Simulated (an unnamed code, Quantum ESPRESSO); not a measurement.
Records of electronic-structure calculations.

```xyz
2
Lattice="3.480 0.000 0.000 0.000 3.480 0.000 0.000 0.000 3.480" Properties=species:S:1:pos:R:3 pbc="T T T" subject="TlS (Pm-3m): from the cell to the phonon bands" method="DFT LDA, scalar-relativistic, plane waves, PseudoDojo norm-conserving pseudopotentials" program="Quantum ESPRESSO 7.5" settings_of_one_run="cutoff 62 Ry, 8×8×8 k-mesh, Marzari-Vanderbilt occupations, smearing width 0.02 Ry, response threshold 1.00e-18, electron phonon on, 2×2×2 q-mesh" notes="The most unstable solved mode lies at q = (0, -0.5, -0.5), on the zone boundary, so the distortion that it points to doubles the cell. These are harmonic frequencies at zero temperature: anharmonic shifts and linewidths and thermal expansion are left out. Spin-orbit coupling is left out, which can matter for the heavy elements here. In a metal the frequencies hang on the k mesh and the smearing, most of all near Kohn anomalies. The runs are without spin polarisation, although the cell has an odd electron count or an open d or f shell, so a magnetic state was not tested. The q mesh stands for a supercell only 7.0 Å across, so branches between the solved wavevectors are rough. The structure comes from a database and need not be the phase that is stable at ambient conditions." space_group_after_relaxation="Pm-3m" volume_per_atom="21.1 Å³" highest_optical_zone_centre_mode_no_lo_to_term="63.1 cm⁻¹" q_mesh="2×2×2" lowest_mode_on_the_q_mesh_acoustic_ones_at_the_zone_centre_apart="-152.2 cm⁻¹" imaginary_modes_on_the_q_mesh="yes"
Tl    1.740    1.740    1.740
S     0.000    0.000    0.000
```

Measured cost of this study's runs, whether or not they are used above (LDA, TlS, 2 atoms, cutoff 62 Ry), on shared hosts:

| program | run | k-mesh | q-mesh | hardware | runs | wall time |
| --- | --- | --- | --- | --- | --- | --- |
| Quantum ESPRESSO's pw.x | SCF | 6×6×6 | – | 4 MPI ranks of Arm Neoverse V2 | 1 | 2.6 s |
| Quantum ESPRESSO's pw.x | cell relaxation | 8×8×8 | – | 4 MPI ranks of Arm Neoverse V2 | 1 | 25 s |
| Quantum ESPRESSO's pw.x | SCF | 8×8×8 | – | 4 MPI ranks of Arm Neoverse V2 | 2 | 5 to 5.2 s each |
| Quantum ESPRESSO's pw.x | SCF | 16×16×16 | – | 4 MPI ranks of Arm Neoverse V2 | 1 | 19 s |
| Quantum ESPRESSO's ph.x | phonons by linear response | 8×8×8 | 2×2×2 | 4 MPI ranks of Arm Neoverse V2 | 1 | 6.4 min |
| Quantum ESPRESSO's q2r.x | real-space force constants | 8×8×8 | 2×2×2 | 1 thread of Arm Neoverse V2 | 1 | 0.48 s |
| Quantum ESPRESSO's matdyn.x | phonon dispersion | 8×8×8 | 2×2×2 | 1 thread of Arm Neoverse V2 | 1 | 0.47 s |
| Quantum ESPRESSO's matdyn.x | phonon density of states, Eliashberg function | 8×8×8 | 2×2×2 | 1 thread of Arm Neoverse V2 | 1 | 9.1 s |

Each time is that of one step. Some steps read the files of earlier runs, which need not all be listed here.

[Host names and launcher messages were left out of these logs when they were recorded.]

[Logs are printed without paths, hosts, clocks, repeated set-up lines and the standing remarks that a program may print on its own settings, such as how far it seeks lower states.]

[Hosts, paths, dates, database ids (printed as entryN), source tags and the programs' standing remarks are cut or masked in the printed files.]
